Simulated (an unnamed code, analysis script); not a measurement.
# Stoner picture of NiClO

Wanted: E(M), the field that holds each moment, and the spin susceptibility of NiClO.

Main program and level: unnamed code; PBE with U = 3 eV on Ni d (ortho-atomic projectors), PAW set soft_1.

**1. The structure**

The structure is orthorhombic, space group Pmmn (No. 59). The conventional cell has a = 3.034 Å, b = 3.678 Å, c = 7.564 Å, α = 90.00°, β = 90.00°, γ = 90.00°. Nearest to Ni lie 4 O at 1.88 to 1.93 Å and 2 Cl at 2.21 Å. Cl has 2 Ni at 2.21 Å nearest. Nearest to O lie 4 Ni at 1.88 to 1.93 Å. Invented: CrClO (Pmmn) with Ni for Cr. Farther neighbours and most contacts between anions are not listed.

The cell was made by swapping elements in a known structure type, so the compound is hypothetical in this form.

The cell of this run holds 6 atoms, 2 of them with a starting moment; values «a cell» refer to the cell of the run in question.

**2. The collinear state**

The work starts on two spin channels, which tell the size of the moments.

The input, input.yaml:

```yaml
crystal:
  lattice:
    - [3.03431, 0.0, 0.0]
    - [0.0, 3.677763, 0.0]
    - [0.0, 0.0, 7.564156]
  atoms:
    - { symbol: Ni, position: [0.0, 0.0, 0.10604032], spin: 2.0 }
    - { symbol: Ni, position: [0.5, 0.5, 0.89395968], spin: 2.0 }
    - { symbol: Cl, position: [0.0, 0.5, 0.68142194] }
    - { symbol: Cl, position: [0.5, 0.0, 0.31857806] }
    - { symbol: O, position: [0.5, 0.0, 0.9478179] }
    - { symbol: O, position: [0.0, 0.5, 0.0521821] }
magnetization:
  spin_polarized: true
kpoints:
  mp_grid: { grid: [6, 5, 3] }
hamiltonian:
  xc: pbe
  hubbard:
    projectors: ortho-atomic
    sites: [{ species: Ni, l: d, u_eff: 3.0 }]
  pseudopotentials: { kind: paw, paw: { folder: soft_1 } }
scf:
  occupations: { method: fermi_dirac, width: 0.02 }
  max_iter: 120
  convergence: { dr2_threshold: 1.0e-08 }
```

Launch:

```bash
$ dft run input.yaml --threads 2 --pin off --max-ram 5120MiB --backend cpu --events-out ev --progress --plain --runs-dir out
```

Numbers of over 12 decimals in the logs are rounded to 6 here.

What it wrote:

```text
Engine: dft, aarch64-unknown-linux-gnu
Pseudopotentials: kind: paw
Pseudopotential: Ni, paw, valence charge 18, recommended cutoff 420 eV (normal), soft_1/Ni.paw
Pseudopotential: Cl, paw, valence charge 7, recommended cutoff 420 eV (normal), soft_1/Cl.paw
Pseudopotential: O, paw, valence charge 6, recommended cutoff 420 eV (normal), soft_1/O.paw
Functional definition: PBE
  parameter kappa = 0.804
  parameter beta = 0.066725
  exchange = pbe_x(kappa = kappa, mu = beta*pi^2/3)
  correlation = pbe_c(beta = beta)
Crystal: 6 atoms, lattice volume = 84.412 Å³
Basis set: ecut = 420 eV, 1627 PW (Γ)
Bands: 40, of which v1, the nominal top of the filled ones, is band 31 counted from 1 (30 counted from 0)
Symmetry: 8 space group operations
Space group: Pmmn (ITA 59), of the structure as read, at distance tolerance 4.4e-5 Å
Magnetic group: BNS 59.405 (UNI 503), of the structure as read, at distance tolerance 4.4e-5 Å
k-points: 24 of 90
Non-local potential: Ni, projectors of the file, l = 0: 3, l = 1: 2, l = 2: 3, l = 3: 1
Non-local potential: Cl, projectors of the file, l = 0: 2, l = 1: 2, l = 2: 1
Non-local potential: O, projectors of the file, l = 0: 2, l = 1: 2, l = 2: 1
PAW form: soft (Blöchl's): semilocal exchange-correlation on the pseudo side does not see the compensation charge
PAW one-centre angular grid: Ni, 590 points (default); XC on 64 Gauss nodes
PAW one-centre angular grid: Cl, 110 points (default); XC on 64 Gauss nodes
PAW one-centre angular grid: O, 110 points (default); XC on 64 Gauss nodes
Initial density: superposition of atomic densities (chi_scale 0.1, normalization cell, long waves kept (reshape's long-wave potential 0.20 eV rms))
Starting moments: Σ|m| = 4 μB on 2 of 6 sites
Initial wavefunctions: pseudopotential atomic-orbital guess
Functional: x = pbe(κ = 0.804, μ = 0.219515), c = pbe(β = 0.066725)
SCF iter   1: F=—  HF=-14974.481649 eV  |F-HF|=—  |Δ(HF+E_count)|=         —  Δρ=2.54e-1 (↑3.97e-2 ↓2.54e-1)  dr2=7.32e1  dr2_m=1.02e1  M=1.234 μB ∫|m|=1.269 μB  β_m=0.30  ethr=3.10e-3  ⟨swp⟩=7.0  Hψ=8143  notcnv=0
preconditioner: auto → Kerker (q_TF=auto, 2.592 Å⁻¹)  [metal: Δε(μ)=0.005 eV  Ē_g=13.540 eV  σ=0.020 eV  W_gap=0.06  n_scr=22 (ndim 8)  ℏωp=27.4 eV  f_vac=0.118  D(μ)=9.63/eV (n_scr^D=134)]
spin=Collinear: Kerker preconditioning applied to the charge; magnetization (m = ρ↑ − ρ↓) channel mixes plain (no charge-response kernel on spin).
SCF iter   2: F=—  HF=-14968.774614 eV  |F-HF|=—  |Δ(HF+E_count)|=    5.71e0  Δρ=7.63e-2 (↑7.63e-2 ↓4.18e-2)  dr2=3.14e0  dr2_m=9.68e-1  M=2.120 μB ∫|m|=2.157 μB  β_m=0.30  ethr=3.10e-3  ⟨swp⟩=4.0  Hψ=4977  notcnv=0  defer=118
SCF iter   3: F=—  HF=-14968.664881 eV  |F-HF|=—  |Δ(HF+E_count)|=   1.10e-1  Δρ=3.97e-2 (↑3.60e-2 ↓3.97e-2)  dr2=1.75e0  dr2_m=7.51e-1  M=1.937 μB ∫|m|=1.983 μB  β_m=0.30  ethr=3.10e-3  ⟨swp⟩=2.8  Hψ=4035  notcnv=0  defer=158
SCF iter   4: F=—  HF=-14968.826829 eV  |F-HF|=—  |Δ(HF+E_count)|=   1.62e-1  Δρ=2.01e-2 (↑2.01e-2 ↓1.69e-2)  dr2=4.03e-1  dr2_m=2.20e-1  M=2.000 μB ∫|m|=2.067 μB  β_m=1.00  ethr=2.82e-3  ⟨swp⟩=3.0  Hψ=3560  notcnv=0  defer=153
SCF iter   5: F=—  HF=-14969.072840 eV  |F-HF|=—  |Δ(HF+E_count)|=   2.46e-1  Δρ=1.21e-2 (↑8.04e-3 ↓1.21e-2)  dr2=3.51e-1  dr2_m=5.25e-3  M=2.000 μB ∫|m|=2.115 μB  β_m=1.00  ethr=6.50e-4  ⟨swp⟩=2.1  Hψ=2087  notcnv=0  defer=153
SCF iter   6: F=—  HF=-14969.113711 eV  |F-HF|=—  |Δ(HF+E_count)|=   4.09e-2  Δρ=5.13e-3 (↑5.13e-3 ↓4.76e-3)  dr2=6.57e-2  dr2_m=3.07e-4  M=2.000 μB ∫|m|=2.123 μB  β_m=0.30  ethr=5.67e-4  ⟨swp⟩=2.4  Hψ=3168  notcnv=0  defer=161
SCF iter   7: F=—  HF=-14969.164561 eV  |F-HF|=—  |Δ(HF+E_count)|=   5.09e-2  Δρ=4.01e-3 (↑2.58e-3 ↓4.01e-3)  dr2=3.93e-2  dr2_m=1.09e-3  M=2.000 μB ∫|m|=2.135 μB  β_m=1.00  ethr=1.06e-4  ⟨swp⟩=2.8  Hψ=3486  notcnv=0  defer=172
SCF iter   8: F=—  HF=-14969.200469 eV  |F-HF|=—  |Δ(HF+E_count)|=   3.59e-2  Δρ=4.10e-3 (↑4.10e-3 ↓4.06e-3)  dr2=5.31e-2  dr2_m=4.98e-5  M=2.000 μB ∫|m|=2.135 μB  β_m=0.30  ethr=6.33e-5  ⟨swp⟩=2.2  Hψ=2934  notcnv=0  defer=172
SCF iter   9: F=—  HF=-14969.219905 eV  |F-HF|=—  |Δ(HF+E_count)|=   1.94e-2  Δρ=2.33e-3 (↑2.33e-3 ↓1.64e-3)  dr2=1.37e-2  dr2_m=2.86e-4  M=2.000 μB ∫|m|=2.144 μB  β_m=1.00  ethr=6.33e-5  ⟨swp⟩=2.0  Hψ=2191  notcnv=0  defer=181
SCF iter  10: F=—  HF=-14969.228359 eV  |F-HF|=—  |Δ(HF+E_count)|=   8.45e-3  Δρ=1.12e-3 (↑1.12e-3 ↓7.25e-4)  dr2=1.32e-3  dr2_m=3.44e-4  M=2.000 μB ∫|m|=2.154 μB  β_m=1.00  ethr=2.20e-5  ⟨swp⟩=2.0  Hψ=1978  notcnv=0  defer=181
[...]
spin-set hold released at iteration 14 (site moments contracting): the magnetisation degrees of freedom join the quasi-Newton model from the next iteration; the mixer history was flushed
[...]
SCF 1 converged in 26 iterations: F = -14969.244067 eV  dr2 = 4.83e-11
  greatest PAW one-centre occupation: 1.001 electrons in one spin orbital (limit 2), on the Ni atom at site 1 (counted from 0), in its partial waves of l = 1
Symmetry: 1 space group operations
k-points: 46 of 90 (time reversal used)
[...]
preconditioner: auto → Kerker (q_TF=auto, 2.592 Å⁻¹)  [metal: Δε(μ)=0.005 eV  Ē_g=13.517 eV  σ=0.020 eV  W_gap=0.06  n_scr=22 (ndim 8)  ℏωp=27.4 eV  f_vac=0.118  D(μ)=9.21/eV (n_scr^D=122)]
spin=Collinear: Kerker preconditioning applied to the charge; magnetization (m = ρ↑ − ρ↓) channel mixes plain (no charge-response kernel on spin).
[...]
preconditioner: auto → Resta (q_TF=auto, 2.592 Å⁻¹)  ε∞=5.7  [insulator: Δε(μ)=0.053 eV  Ē_g=12.671 eV  σ=0.020 eV  W_gap=0.56  n_scr=22 (ndim 8)  ℏωp=27.4 eV  f_vac=0.097  D(μ)=3.15/eV (n_scr^D=22)  ε∞_Penn≈5.7]
spin=Collinear: Resta preconditioning applied to the charge; magnetization (m = ρ↑ − ρ↓) channel mixes plain (no charge-response kernel on spin).
[...]
SCF iter  24: F=—  HF=-14969.124155 eV  |F-HF|=—  |Δ(HF+E_count)|=   2.46e-2  Δρ=1.13e-2 (↑1.13e-2 ↓1.00e-2)  dr2=1.43e-1  dr2_m=5.29e-2  M=-0.104 μB ∫|m|=2.062 μB  β_m=0.24  ethr=4.00e-5  ⟨swp⟩=3.2  Hψ=6079  notcnv=0  defer=246
SCF iter  25: F=—  HF=-14969.122601 eV  |F-HF|=—  |Δ(HF+E_count)|=   1.55e-3  Δρ=5.46e-3 (↑5.46e-3 ↓3.44e-3)  dr2=8.63e-3  dr2_m=1.41e-2  M=-0.167 μB ∫|m|=2.052 μB  β_m=0.16  ethr=4.00e-5  ⟨swp⟩=3.1  Hψ=6399  notcnv=0  defer=252
SCF iter  26: F=—  HF=-14969.141063 eV  |F-HF|=—  |Δ(HF+E_count)|=   1.85e-2  Δρ=2.57e-3 (↑2.57e-3 ↓2.34e-3)  dr2=8.61e-3  dr2_m=1.86e-3  M=-0.080 μB ∫|m|=2.127 μB  β_m=0.70  ethr=1.39e-5  ⟨swp⟩=3.1  Hψ=7587  notcnv=0  defer=254
SCF iter  27: F=—  HF=-14969.142994 eV  |F-HF|=—  |Δ(HF+E_count)|=         —  Δρ=3.52e-3 (↑3.52e-3 ↓2.81e-3)  dr2=1.34e-2  dr2_m=4.39e-3  M=-0.025 μB ∫|m|=2.159 μB  ethr=1.39e-5  ⟨swp⟩=2.6  Hψ=7051  notcnv=0  defer=254
Mixer restart at iter 27: flushing history
SCF iter  28: F=—  HF=-14969.244068 eV  |F-HF|=—  |Δ(HF+E_count)|=         —  Δρ=1.52e-5 (↑1.52e-5 ↓1.30e-5)  dr2=4.91e-7  dr2_m=1.45e-8  M=2.000 μB ∫|m|=2.200 μB  β_m=0.70  ethr=9.22e-10  ⟨swp⟩=5.8  Hψ=12432  notcnv=0  defer=210
SCF iter  29: F=—  HF=-14969.244068 eV  |F-HF|=—  |Δ(HF+E_count)|=   4.40e-7  Δρ=6.53e-5 (↑6.53e-5 ↓2.84e-5)  dr2=5.94e-6  dr2_m=3.26e-7  M=2.000 μB ∫|m|=2.201 μB  β_m=0.43  ethr=7.92e-10  ⟨swp⟩=2.0  Hψ=7183  notcnv=0  defer=210  recentre
SCF iter  30: F=—  HF=-14969.244068 eV  |F-HF|=—  |Δ(HF+E_count)|=   4.49e-7  Δρ=6.51e-6 (↑6.35e-6 ↓6.51e-6)  dr2=9.86e-8  dr2_m=5.23e-9  M=2.000 μB ∫|m|=2.201 μB  β_m=0.46  ethr=7.92e-10  ⟨swp⟩=2.0  Hψ=6139  notcnv=0  defer=210
SCF iter  31: F=—  HF=-14969.244068 eV  |F-HF|=—  |Δ(HF+E_count)|=   1.02e-8  Δρ=4.94e-6 (↑4.94e-6 ↓4.54e-6)  dr2=4.39e-8  dr2_m=4.38e-9  M=2.000 μB ∫|m|=2.200 μB  β_m=0.40  ethr=1.59e-10  ⟨swp⟩=2.4  Hψ=4606  notcnv=0  defer=210
SCF iter  32: F=-14969.244068 eV  HF=-14969.244068 eV  |F-HF|=2.11e-10  |Δ(HF+E_count)|=   3.69e-9  Δρ=1.51e-6 (↑1.51e-6 ↓7.90e-7)  dr2=2.19e-9  dr2_m=4.31e-10  M=2.000 μB ∫|m|=2.200 μB  ethr=1.61e-11  ⟨swp⟩=1.6  Hψ=9475  notcnv=0
SCF 2 converged in 32 iterations: F = -14969.244068 eV  dr2 = 2.19e-9
  greatest PAW one-centre occupation: 1.001 electrons in one spin orbital (limit 2), on the Ni atom at site 0 (counted from 0), in its partial waves of l = 1
an SCF from ferromagnetic starting moments (2.00, 2.00, 0.00, 0.00, 0.00, 0.00 Bohr magnetons, atom by atom) closed no lower than the state that the run had reached (-0.00 meV in free energy), which stands; the SCF set out from the atoms and, under a Hubbard term, can stand on another filling of the shells than the run's state, so that by this SCF it is not known whether that order lies lower
SCF converged after 26 iterations
an eigenvalue changed by more than its tolerance at an iteration that met the thresholds in force, so the SCF went on 2 times, its first undamped step at iteration 24: the last check found none over its tolerance
Magnetization: 2.0000 μB (32.0000 up, 30.0000 down)
Absolute magnetization: 2.2021 μB (∫|ρ↑−ρ↓|, with the PAW one-centre terms)
Spin contamination: 0.1625 ħ² per cell (⟨S²⟩ above its minimum at these occupations)
Per-site moments (μB) at R_I (Å): [(0.942228, 0.776931), (0.942228, 0.776931), (0.014024, 0.911836), (0.014024, 0.911836), (-0.013333, 0.776931), (-0.013333, 0.776931)]
Free energy (F): -14969.244067 eV
Harris-Foulkes:  -14969.244067 eV  (|F-HF|=4.18e-11)
Internal energy: -14969.239838 eV  (E = F + TS)
E sigma→0 (E₀):  -14969.241953 eV
Entropy (-TS):   -0.004230 eV (-0.705 meV/atom)
Fermi energy:    7.252336 eV
--- Per-component energies (eV) ---
  E_band       = -1010.168295
  E_kinetic    = 1315.161930
  E_local      = -14264.977870  (includes V_loc(G=0)·N_el)
  E_nonlocal   = -65.488615
  E_hartree    = 7001.252803
  E_xc         = -582.788327
  E_vxc        = -705.679288  (∫ρ·V_xc dr)
  E_hubbard    = 2.356784  (on-site DFT+U / exact-exchange correction)
  E_vhub       = -20.554099  (the Hubbard potential's part of the band-sum identity)
  E_paw        = -4947.719731  (= ΣΔE_a)
  E_vpaw       = -1271.139574  (= ΣTr[D̂ρ^β])
  E_aug_tail   = 0.003362  (compensation charges beyond the density's cutoff)
  E_ewald      = -3427.040173
  E_smearing   = -0.004230  (= −TS)
  E_closure    = 0.000000  (closes the sum)
  Σ components = -14969.244067   (vs F -14969.244067, Δ=0.00e0)
Occupation matrices written to <dir>
```

Run time: 65 s. Hardware: 2 threads of Arm Neoverse V1, shared host; peak memory 0.6 GiB.

The column dr2 measures how far the density is from self-consistency, as an energy; F and HF (Harris–Foulkes) agree once it is small.

Spin moment in the atom's sphere by atom:

| atom | spin moment in the atom's sphere (μB) |
| --- | --- |
| Ni1 | 0.942 |
| Ni2 | 0.942 |
| Cl3 | 0.014 |
| Cl4 | 0.014 |
| O5 | -0.013 |
| O6 | -0.013 |

Tables count atoms from 1; parts of the log count from 0.

The run ends ferromagnetic, with a net moment of 2 μB a cell. Only this order was typed.

**3. The same state on a denser mesh**

Levels at the Fermi energy are partly filled, so moments and energy differences can hang on the k-mesh, and the state is solved again on a denser one.

input.yaml, the sections that differ from step 2:

```yaml
crystal:
  lattice:
    - [3.03431, 0.0, 0.0]
    - [0.0, 3.677763, 0.0]
    - [0.0, 0.0, 7.564156]
  atoms:
    - { symbol: Ni, position: [0.0, 0.0, 0.10604032], spin: 0.94 }
    - { symbol: Ni, position: [0.5, 0.5, 0.89395968], spin: 0.94 }
    - { symbol: Cl, position: [0.0, 0.5, 0.68142194] }
    - { symbol: Cl, position: [0.5, 0.0, 0.31857806] }
    - { symbol: O, position: [0.5, 0.0, 0.9478179] }
    - { symbol: O, position: [0.0, 0.5, 0.0521821] }
kpoints:
  mp_grid: { grid: [13, 11, 5] }
basis:
  ecutwfc: 420.0
checkpoint:
  read: start
  write: ck
  compress: false
  write_wavefunctions: false
  write_every: 100000
# magnetization, hamiltonian, scf: as in step 2
```

What it wrote:

```text
[...]
Per-site moments (μB) at R_I (Å): [(0.946157, 0.776931), (0.946157, 0.776931), (0.0067341, 0.911836), (0.0067341, 0.911836), (-0.00785806, 0.776931), (-0.00785806, 0.776931)]
Free energy (F): -14969.250543 eV
[...]
Internal energy: -14969.247390 eV  (E = F + TS)
E sigma→0 (E₀):  -14969.248966 eV
Entropy (-TS):   -0.003153 eV (-0.525 meV/atom)
Fermi energy:    7.273728 eV
[...]
Occupation matrices written to <dir>
[key lines of the parts left out:]
SCF converged after 10 iterations
Magnetization: 2.0000 μB (32.0000 up, 30.0000 down)
```

Wall time 28 s (2 threads); peak memory 0.86 GiB.

Spin moment in the atom's sphere by atom:

| atom | spin moment in the atom's sphere (μB) |
| --- | --- |
| Ni1 | 0.946 |
| Ni2 | 0.946 |
| Cl3 | 0.007 |
| Cl4 | 0.007 |
| O5 | -0.008 |
| O6 | -0.008 |

The run ends ferromagnetic, with a net moment of 2 μB a cell, against 2 μB on the first mesh.

**4. Without spin**

The state without spin is the zero of E(M).

input.yaml, the sections that differ from step 3:

```yaml
crystal:
  lattice:
    - [3.03431, 0.0, 0.0]
    - [0.0, 3.677763, 0.0]
    - [0.0, 0.0, 7.564156]
  atoms:
    - { symbol: Ni, position: [0.0, 0.0, 0.10604032] }
    - { symbol: Ni, position: [0.5, 0.5, 0.89395968] }
    - { symbol: Cl, position: [0.0, 0.5, 0.68142194] }
    - { symbol: Cl, position: [0.5, 0.0, 0.31857806] }
    - { symbol: O, position: [0.5, 0.0, 0.9478179] }
    - { symbol: O, position: [0.0, 0.5, 0.0521821] }
# kpoints, hamiltonian, scf, basis: as in step 3
# magnetization: removed
# checkpoint: removed
```

Launch:

```bash
$ dft run input.yaml --threads 1 --pin off --max-ram 2560MiB --backend cpu --events-out ev --progress --plain --runs-dir out
```

What it wrote:

```text
[...]
Crystal: 6 atoms, lattice volume = 84.412 Å³
Basis set: ecut = 420 eV, 1627 PW (Γ)
Bands: 37, of which v1, the nominal top of the filled ones, is band 31 counted from 1 (30 counted from 0)
Symmetry: 8 space group operations
[...]
k-points: 126 of 715
[...]
SCF iter   1: F=—  HF=-14985.533689 eV  |F-HF|=—  |Δ(HF+E_count)|=         —  Δρ=4.00e-1  dr2=1.85e2  ethr=3.10e-3  ⟨swp⟩=7.7  Hψ=19605  notcnv=0
[...]
SCF iter  19: F=-14968.775366 eV  HF=-14968.775366 eV  |F-HF|=6.91e-10  |Δ(HF+E_count)|=   2.89e-9  Δρ=1.65e-6  dr2=1.31e-9  ethr=1.61e-11  ⟨swp⟩=1.2  Hψ=12054  notcnv=0
SCF 1 converged in 19 iterations: F = -14968.775366 eV  dr2 = 1.31e-9
[...]
SCF converged after 19 iterations
Free energy (F): -14968.775366 eV
[...]
Internal energy: -14968.767913 eV  (E = F + TS)
E sigma→0 (E₀):  -14968.771639 eV
Entropy (-TS):   -0.007453 eV (-1.242 meV/atom)
Fermi energy:    7.785470 eV
[...]
Occupation matrices written to <dir>
```

It took 52 s on 1 thread; peak memory 0.62 GiB.

The free collinear run lies 475 meV below it.

**5. Without spin, levels printed**

Edit input.yaml of step 4 so:

```diff
@@ -26 +26,3 @@
   ecutwfc: 420.0
+output:
+  eigenvalues: true
```

What it wrote:

```text
[...]
Crystal: 6 atoms, lattice volume = 84.412 Å³
Basis set: ecut = 420 eV, 1627 PW (Γ)
Bands: 38, of which v1, the nominal top of the filled ones, is band 31 counted from 1 (30 counted from 0)
Symmetry: 8 space group operations
[...]
k-points: 126 of 715
[...]
--- Band table (eV; the first three rows and the last of 126) ---
  k-point 0: bands = [... 27 lower, 5.8576, 6.5418, 6.6068, 7.2319, 7.7453, 8.4074, 8.4604, 13.5313, ... 3 higher]
  k-point 1: bands = [... 27 lower, 5.8288, 6.4192, 6.7262, 7.1450, 7.7766, 8.3572, 8.5228, 13.7768, ... 3 higher]
  k-point 2: bands = [... 27 lower, 5.7800, 6.3246, 6.8158, 7.0254, 7.8115, 8.3199, 8.5795, 14.3831, ... 3 higher]
  k-point 125: bands = [... 27 lower, 5.1783, 5.7318, 5.7323, 8.0659, 8.1114, 8.9539, 8.9665, 15.0865, ... 3 higher]
Occupation matrices written to <dir>
[key lines of the parts left out:]
SCF converged after 18 iterations
Free energy (F): -14968.775366 eV
Fermi energy:    7.785491 eV
```

Elapsed: 49 s, on 1 thread; peak memory 0.62 GiB.

**6. Total moment fixed at 0.444 μB**

Two Fermi levels, one a spin, hold the total moment exactly, which reaches states that a free run would leave.

input.yaml, the sections that differ from step 5:

```yaml
crystal:
  lattice:
    - [3.03431, 0.0, 0.0]
    - [0.0, 3.677763, 0.0]
    - [0.0, 0.0, 7.564156]
  atoms:
    - { symbol: Ni, position: [0.0, 0.0, 0.10604032], spin: 0.222 }
    - { symbol: Ni, position: [0.5, 0.5, 0.89395968], spin: 0.222 }
    - { symbol: Cl, position: [0.0, 0.5, 0.68142194] }
    - { symbol: Cl, position: [0.5, 0.0, 0.31857806] }
    - { symbol: O, position: [0.5, 0.0, 0.9478179] }
    - { symbol: O, position: [0.0, 0.5, 0.0521821] }
magnetization:
  spin_polarized: true
  initial_magnetization: 0.444
  spin_locking: { lock_magnetization: hard }
# kpoints, hamiltonian, scf, basis: as in step 5
# output: removed
```

What it wrote:

```text
[...]
Crystal: 6 atoms, lattice volume = 84.412 Å³
Basis set: ecut = 420 eV, 1627 PW (Γ)
Bands: 38, of which v1, the nominal top of the filled ones, is band 31 counted from 1 (30 counted from 0)
Symmetry: 8 space group operations
[...]
k-points: 126 of 715
[...]
Starting moments: Σ|m| = 0.444 μB on 2 of 6 sites
[...]
SCF iter   1: F=—  HF=-14977.119798 eV  |F-HF|=—  |Δ(HF+E_count)|=         —  Δρ=1.62e-1 (↑1.38e-1 ↓1.62e-1)  dr2=8.23e1  dr2_m=1.14e-1  M=0.444 μB ∫|m|=0.445 μB  β_m=0.30  ethr=3.10e-3  ⟨swp⟩=7.8  Hψ=41082  notcnv=0
[...]
SCF iter  18: F=-14968.897544 eV  HF=-14968.897544 eV  |F-HF|=1.17e-9  |Δ(HF+E_count)|=  1.75e-10  Δρ=9.33e-7 (↑9.33e-7 ↓6.67e-7)  dr2=1.45e-9  dr2_m=6.45e-11  M=0.444 μB ∫|m|=0.946 μB  ethr=1.61e-11  ⟨swp⟩=3.0  Hψ=20242  notcnv=0
SCF 1 converged in 18 iterations: F = -14968.897544 eV  dr2 = 1.45e-9
[...]
Symmetry: 4 space group operations
k-points: 126 of 715 (time reversal used)
[...]
SCF iter   5: F=-14968.897545 eV  HF=-14968.897545 eV  |F-HF|=2.71e-10  |Δ(HF+E_count)|=  7.35e-10  Δρ=1.14e-6 (↑1.14e-6 ↓1.03e-6)  dr2=2.15e-10  dr2_m=8.16e-10  M=0.444 μB ∫|m|=0.946 μB  ethr=1.61e-11  ⟨swp⟩=2.0  Hψ=18204  notcnv=0
SCF 2 converged in 5 iterations: F = -14968.897545 eV  dr2 = 2.15e-10
[...]
WARN: the run takes no state from an SCF along what the orbitals of the run's state read of its open shells (or to have them read: on a GPU, or by another smearing), with 4 of the crystal's symmetry operations given up: the memory left no room for the minimisation of its SCF, so that no field was tried
[...]
SCF iter   5: F=-14968.897544 eV  HF=-14968.897544 eV  |F-HF|=1.64e-11  |Δ(HF+E_count)|=   1.36e-8  Δρ=1.31e-7 (↑1.23e-7 ↓1.31e-7)  dr2=2.73e-11  dr2_m=4.98e-12  M=0.444 μB ∫|m|=0.946 μB  ethr=9.79e-12  ⟨swp⟩=1.0  Hψ=27302  notcnv=0
an SCF along what the orbitals of the run's state read of its open shells (or to have them read: on a GPU, or by another smearing), with 4 of the crystal's symmetry operations given up, reached no lower state that the run goes on to. This is no proof of a minimum
SCF converged after 18 iterations
Stability checked in part: among states of this total moment the steps that led to this state did not find it unstable. No probe was made; neither looks for a lower state of another moment (fixed_total_moment; see scf.lower_state_search)
Magnetization: 0.4440 μB (31.2220 up, 30.7780 down)
Absolute magnetization: 1.1403 μB (∫|ρ↑−ρ↓|, with the PAW one-centre terms)
[...]
Per-site moments (μB) at R_I (Å): [(0.173553, 0.776931), (0.173553, 0.776931), (0.011229, 0.911836), (0.011229, 0.911836), (0.018587, 0.776931), (0.018587, 0.776931)]
Free energy (F): -14968.897544 eV
[...]
Internal energy: -14968.892526 eV  (E = F + TS)
E sigma→0 (E₀):  -14968.895035 eV
Entropy (-TS):   -0.005018 eV (-0.836 meV/atom)
Fermi energy:    7.483894 (↑ 7.413529, ↓ 7.554260) eV
[...]
Occupation matrices written to <dir>
```

The job ended after 8.9 min (1 thread; peak memory 2.2 GiB).

The energy is -122 meV from the state without spin, and the largest site carries 0.174 μB.

[end of part 1 of 2]

[Logs and program files are shortened in this print: banners, set-up blocks, solver, clock and traceback lines can be left out without a mark of their own.]

[Logs are printed without paths, hosts, clocks, repeated set-up lines and the standing remarks that a program may print on its own settings, such as how far it seeks lower states.]

[Hosts, paths, dates, database ids (printed as entryN), source tags and the programs' standing remarks are cut or masked in the printed files.]
